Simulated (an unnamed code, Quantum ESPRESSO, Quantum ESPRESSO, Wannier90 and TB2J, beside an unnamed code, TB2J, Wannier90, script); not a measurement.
## TB2J couplings of FePt3 against the force theorem without a model

Aim: the exchange couplings of FePt3 from a Wannier model by TB2J, checked against a sum over the plane-wave states themselves.

Method: PBEsol, plane waves, collinear spins, in Quantum ESPRESSO, Wannier90 and TB2J, beside the unnamed code.

This account leaves out most program logs.

In doubt: couplings from runs with rigid moments are approximate, which would bear on exchange couplings and what follows from them.

**1. The structure**

The structure is cubic, space group Pm-3m (No. 221). The conventional cell has a = 3.864 Å, b = 3.864 Å, c = 3.864 Å, α = 90.00°, β = 90.00°, γ = 90.00°. Fe has 12 Pt at 2.73 Å nearest. Pt has 4 Fe at 2.73 Å and 8 Pt at 2.73 Å nearest. Farther neighbours are not listed.

As a file:

```cif
data_structure
_symmetry_space_group_name_H-M 'Pm-3m'
_symmetry_Int_Tables_number 221
_cell_length_a 3.8640
_cell_length_b 3.8640
_cell_length_c 3.8640
_cell_angle_alpha 90.000
_cell_angle_beta 90.000
_cell_angle_gamma 90.000
_cell_volume 57.69
loop_
_atom_site_label
_atom_site_type_symbol
_atom_site_symmetry_multiplicity
_atom_site_Wyckoff_symbol
_atom_site_fract_x
_atom_site_fract_y
_atom_site_fract_z
_atom_site_occupancy
Fe1 Fe 1 a 0.00000 0.00000 0.00000 1
Pt1 Pt 3 c 0.00000 0.50000 0.50000 1
```

The cell is taken from the Crystallography Open Database. 

**2. Self-consistent run**

Isotropic couplings come from the two spin channels of a collinear state, so this run has no spin–orbit coupling. It also sets the energy scale for the windows.

Starting order: parallel moments.

File scf.in:

```
&control
  calculation = 'scf', prefix = 'w', outdir = './tmp', pseudo_dir = './pseudo'
/
&system
  ibrav = 0, nat = 4, ntyp = 2
  ecutwfc = 77
  occupations = 'smearing', smearing = 'fd', degauss = 0.003675
  nbnd = 55
  nspin = 2
  starting_magnetization(1) = 0.262
/
&electrons
  conv_thr = 1e-09, mixing_beta = 0.4, mixing_mode = 'plain', electron_maxstep = 100
/
CELL_PARAMETERS angstrom
 3.86400000 0.00000000 0.00000000
 0.00000000 3.86400000 0.00000000
 0.00000000 0.00000000 3.86400000
ATOMIC_SPECIES
 Fe 1.0 Fe.upf
 Pt 1.0 Pt.upf
ATOMIC_POSITIONS crystal
 Fe 0.00000000 0.00000000 0.00000000
 Pt 0.00000000 0.50000000 0.50000000
 Pt 0.50000000 0.00000000 0.50000000
 Pt 0.50000000 0.50000000 0.00000000
K_POINTS automatic
 6 6 6 0 0 0
```

On the command line:

```sh
> OMP_NUM_THREADS=1 mpirun -n 2 pw.x -nk 2 -in scf.in > scf.out
```

This step gave:

| Property | Result |
| --- | --- |
| Fermi energy | 22.26 eV |
| magnetization | 4.58 μB |
| absolute magnetization | 4.7 μB |

Spin moment in the sphere by atom:

| atom | spin moment in the sphere (μB) |
| --- | --- |
| Fe1 | 3.35 |
| Pt2 | 0.42 |
| Pt3 | 0.42 |
| Pt4 | 0.42 |

The run ends ferromagnetic, in the typed pattern.

**3. States on the Wannier mesh**

This interface needs every point of a uniform mesh, without symmetry, and many empty states for the outer window.

File nscf.in:

```
&control
  calculation = 'nscf', prefix = 'w', outdir = './tmp', pseudo_dir = './pseudo', verbosity = 'low'
/
&system
  ibrav = 0, nat = 4, ntyp = 2
  ecutwfc = 77
  occupations = 'smearing', smearing = 'fd', degauss = 0.003675
  nbnd = 90
  nspin = 2
  starting_magnetization(1) = 0.262
  nosym = .true., noinv = .true.
/
&electrons
  conv_thr = 1e-09, mixing_beta = 0.4, mixing_mode = 'plain', electron_maxstep = 100, diago_full_acc = .true.
/
CELL_PARAMETERS angstrom
 3.86400000 0.00000000 0.00000000
 0.00000000 3.86400000 0.00000000
 0.00000000 0.00000000 3.86400000
ATOMIC_SPECIES
 Fe 1.0 Fe.upf
 Pt 1.0 Pt.upf
ATOMIC_POSITIONS crystal
 Fe 0.00000000 0.00000000 0.00000000
 Pt 0.00000000 0.50000000 0.50000000
 Pt 0.50000000 0.00000000 0.50000000
 Pt 0.50000000 0.50000000 0.00000000
K_POINTS crystal
64
 0.0000000000 0.0000000000 0.0000000000 0.01562500
 0.0000000000 0.0000000000 0.2500000000 0.01562500
 0.0000000000 0.0000000000 0.5000000000 0.01562500
 ... (the rest of the uniform mesh)
```

On the command line:

```sh
> OMP_NUM_THREADS=1 mpirun -n 2 pw.x -nk 2 -in nscf.in > nscf.out
```

**4. The interface to Wannier90, spin up**

Overlaps and projections are written for Wannier90; the same call with spin_component = 'down' serves the other channel.

File pw2wan.in:

```
&inputpp
  outdir = './tmp', prefix = 'w', seedname = 'w_up'
  write_mmn = .true., write_amn = .true., spin_component = 'up'
/
```

On the command line:

```sh
> OMP_NUM_THREADS=1 mpirun -n 2 pw2wannier90.x -in pw2wan.in > pw2wannier90_up.out
```

**5. Subspace and localisation, spin up**

Wannier90 first disentangles the subspace, then fixes the gauge.

File w_up.win:

```
num_wann = 36
num_bands = 74
exclude_bands = 1-16
dis_win_max = 65.72
dis_froz_max = 25.26
dis_num_iter = 200
dis_conv_tol = 1e-7
dis_mix_ratio = 0.8
num_iter = 100
conv_tol = 1e-6
conv_window = 4
num_print_cycles = 50
guiding_centres = true
write_hr = true
write_xyz = true
begin projections
f=0.000000,0.000000,0.000000:s;p;d
f=0.000000,0.500000,0.500000:s;p;d
f=0.500000,0.000000,0.500000:s;p;d
f=0.500000,0.500000,0.000000:s;p;d
end projections
begin unit_cell_cart
ang
 3.86400000 0.00000000 0.00000000
 0.00000000 3.86400000 0.00000000
 0.00000000 0.00000000 3.86400000
end unit_cell_cart
begin atoms_frac
Fe 0.00000000 0.00000000 0.00000000
Pt 0.00000000 0.50000000 0.50000000
Pt 0.50000000 0.00000000 0.50000000
Pt 0.50000000 0.50000000 0.00000000
end atoms_frac
mp_grid = 4 4 4
begin kpoints
 0.0000000000 0.0000000000 0.0000000000
 0.0000000000 0.0000000000 0.2500000000
 0.0000000000 0.0000000000 0.5000000000
 ... (the rest of the uniform mesh)
end kpoints
```

On the command line:

```sh
> OMP_NUM_THREADS=1 mpirun -n 2 wannier90.x w_up > wannier90_up.out
```

Numbers from this step:

* gauge-invariant spread: 26.07 Å²
* diagonal spread: 0.005534 Å²
* off-diagonal spread: 10.37 Å²
* total spread: 36.45 Å²

Interpolated by postw90 (geninterp) along a path through the zone, the model misses the run's bands near the Fermi energy by 9 meV r.m.s. (46 meV at most).

**6. Wannier90, spin down**

w_dn.win is the same file as w_up.win; the overlaps are those of the other spin channel.

On the command line:

```sh
> OMP_NUM_THREADS=1 mpirun -n 2 wannier90.x w_dn > wannier90_dn.out
```

Read from the output:

```yaml
gauge_invariant_spread: 26.46 Å²
diagonal_spread: 0.002626 Å²
off_diagonal_spread: 12.14 Å²
total_spread: 38.60 Å²
```

Interpolated by postw90 (geninterp) along a path through the zone, the model misses the run's bands near the Fermi energy by 5.8 meV r.m.s. (33 meV at most).

**7. Couplings by TB2J, mesh 7×7×7**

TB2J builds Green's functions from the two spin models and rotates the on-site exchange splitting of each magnetic atom.

On the command line:

```sh
> OMP_NUM_THREADS=1 wann2J.py --posfile POSCAR --efermi 22.2603 --kmesh 7 7 7 --elements Fe --prefix_up w_up --prefix_down w_dn --emin -11.5 --nz 60 --rcut 8 --np 1 --output_path TB2J_results > tb2j.out
```

exchange.out, its first lines:

```text
==========================================================================================
Information:
Exchange parameters generated by TB2J 0.9.22
 Input from collinear Wannier90 data.
 Tight binding data from ./.
 Prefix of wannier function files:w_up and w_dn.
Warning: Please check if the noise level of Wannier function Hamiltonian to make sure it is much smaller than the exchange values.

Wannier90 WS interpolation: global ndegen Wigner-Seitz weights (scheme 1).

==========================================================================================
Cell (Angstrom):
3.86400000  0.00000000  0.00000000
0.00000000  3.86400000  0.00000000
0.00000000  0.00000000  3.86400000

==========================================================================================
Atoms:
(Note: charge and magmoms only count the wannier functions.)
Atom number        x             y             z       w_charge  w_magmom
Fe1             0.00000000    0.00000000    0.00000000    7.5615    3.2933
Pt1             0.00000000    1.93200000    1.93200000   10.1021    0.3858
Pt2             1.93200000    0.00000000    1.93200000   10.0871    0.3741
Pt3             1.93200000    1.93200000    0.00000000   10.0866    0.3845
Total                                                    37.8373    4.4377

==========================================================================================
Orbitals used in decomposition:
The name of the orbitals for the decomposition:
Fe1 : ['orb_1', 'orb_2', 'orb_3', 'orb_4', 'orb_5', 'orb_6', 'orb_7', 'orb_8', 'orb_9']

==========================================================================================
Exchange:
    i      j          R        J_iso(meV)          vector          distance(A)
----------------------------------------------------------------------------------------
   Fe1   Fe1   ( -1,   0,   0) -3.5040   (-3.864,  0.000,  0.000)  3.864
J_iso: -3.5040
Combined J tensor (meV) [J = Jiso*I + DMI_antisymmetric + Jani_symmetric]:
[[-3.504  0.     0.   ]
 [ 0.    -3.504  0.   ]
 [ 0.     0.    -3.504]]
----------------------------------------------------------------------------------------
   Fe1   Fe1   (  0,  -1,   0) -4.4064   ( 0.000, -3.864,  0.000)  3.864
J_iso: -4.4064
Combined J tensor (meV) [J = Jiso*I + DMI_antisymmetric + Jani_symmetric]:
[[-4.406  0.     0.   ]
 [ 0.    -4.406  0.   ]
 [ 0.     0.    -4.406]]
----------------------------------------------------------------------------------------
   Fe1   Fe1   (  0,   0,  -1) -4.2561   ( 0.000,  0.000, -3.864)  3.864
J_iso: -4.2561
Combined J tensor (meV) [J = Jiso*I + DMI_antisymmetric + Jani_symmetric]:
[[-4.256  0.     0.   ]
 [ 0.    -4.256  0.   ]
 [ 0.     0.    -4.256]]
----------------------------------------------------------------------------------------
   Fe1   Fe1   (  0,   0,   1) -4.2561   ( 0.000,  0.000,  3.864)  3.864
J_iso: -4.2561
Combined J tensor (meV) [J = Jiso*I + DMI_antisymmetric + Jani_symmetric]:
[[-4.256  0.     0.   ]
```

**8. The force theorem without a model**

The same theorem can be summed over the plane-wave states with the whole exchange field, which needs no model and serves as the reference.

File input.yaml:

```yaml
crystal:
  lattice:
    - [3.864, 0.0, 0.0]
    - [0.0, 3.864, 0.0]
    - [0.0, 0.0, 3.864]
  atoms:
    - { symbol: Fe, position: [0.0, 0.0, 0.0], spin: 2.8 }
    - { symbol: Pt, position: [0.0, 0.5, 0.5] }
    - { symbol: Pt, position: [0.5, 0.0, 0.5] }
    - { symbol: Pt, position: [0.5, 0.5, 0.0] }
magnetization:
  spin_polarized: true
kpoints:
  mp_grid: { grid: [6, 6, 6] }
scf:
  occupations: { method: fermi_dirac, width: 0.1 }
  max_iter: 120
hamiltonian:
  xc: pbesol
output:
  eigenstates:
    nscf_kmesh: { grid: [7, 7, 7] }
    top_band: c105
    exchange_couplings: { magnetic: [{ species: Fe }], moments: rigid }
```

On the command line:

```sh
> dft run input.yaml --threads 2 --pin off --max-ram 5120MiB --backend cpu --events-out ev --progress --plain --runs-dir out
```

Elapsed: 14 s, on 2 threads; peak memory 0.7 GiB.

Both sets by shell (meV; means, or a range where the pairs of a shell differ clearly):

| pair | distance (Å) | pairs | TB2J | without a model |
| --- | --- | --- | --- | --- |
| Fe-Fe | 3.864 | 6 | -4.41 to -3.50 | -3.38 |
| Fe-Fe | 5.465 | 12 | -7.08 to -6.62 | -7.36 |
| Fe-Fe | 6.693 | 8 | 2.44 | 2.01 |

**9. Summary of results**

```
J of Fe-Fe at 5.465 Å, TB2J (E = −Σ J e·e, ordered pairs) : -7.08 to -6.62 meV
J of Fe-Fe at 5.465 Å, without a model                    : -7.36 meV
r.m.s. difference over the listed pairs                   : 11 % of the reference
```

What this shows: For the strongest shell of the reference, Fe-Fe at 5.465 Å, TB2J gives -7.08 to -6.62 meV and the sum without a model -7.36 meV; over all listed pairs the two differ by 11 % of the reference (r.m.s.). That is under the 25 % taken as the bar, though single shells miss by more. TB2J takes the on-site part of the exchange splitting and leaves out spin-dependent hoppings, so its couplings hang on the Wannier functions. The reference is free of that choice, but its convergence in the mesh wasn't tested. Potentials (norm-conserving and PAW), meshes and smearings (0.05 and 0.1 eV) differ too, and the largest site moments are 3.35 and 3.25 μB. Summed over the listed shells with the signs of this state, the reference couplings are negative, so they speak against it. Pt carries a moment too, and its couplings are in neither set. Both rotate rigid moments at a frozen potential, which can miss size and sign. The typed state was kept; it was not shown to be the lowest, and a real sample may order otherwise.

[Logs and program files are shortened in this print: banners, set-up blocks, solver, clock and traceback lines can be left out without a mark of their own.]

[Logs are printed without paths, hosts, clocks, repeated set-up lines and the standing remarks that a program may print on its own settings, such as how far it seeks lower states.]

[Hosts, paths, dates, database ids (printed as entryN), source tags and the programs' standing remarks are cut or masked in the printed files.]

[Where a cell is said to come from a database of computed structures, the database is the Materials Project.]

[Lattice constants of own cells that a recipe calls measured were typed without a cited source.]

[This study's Quantum ESPRESSO runs used version 7.5.]
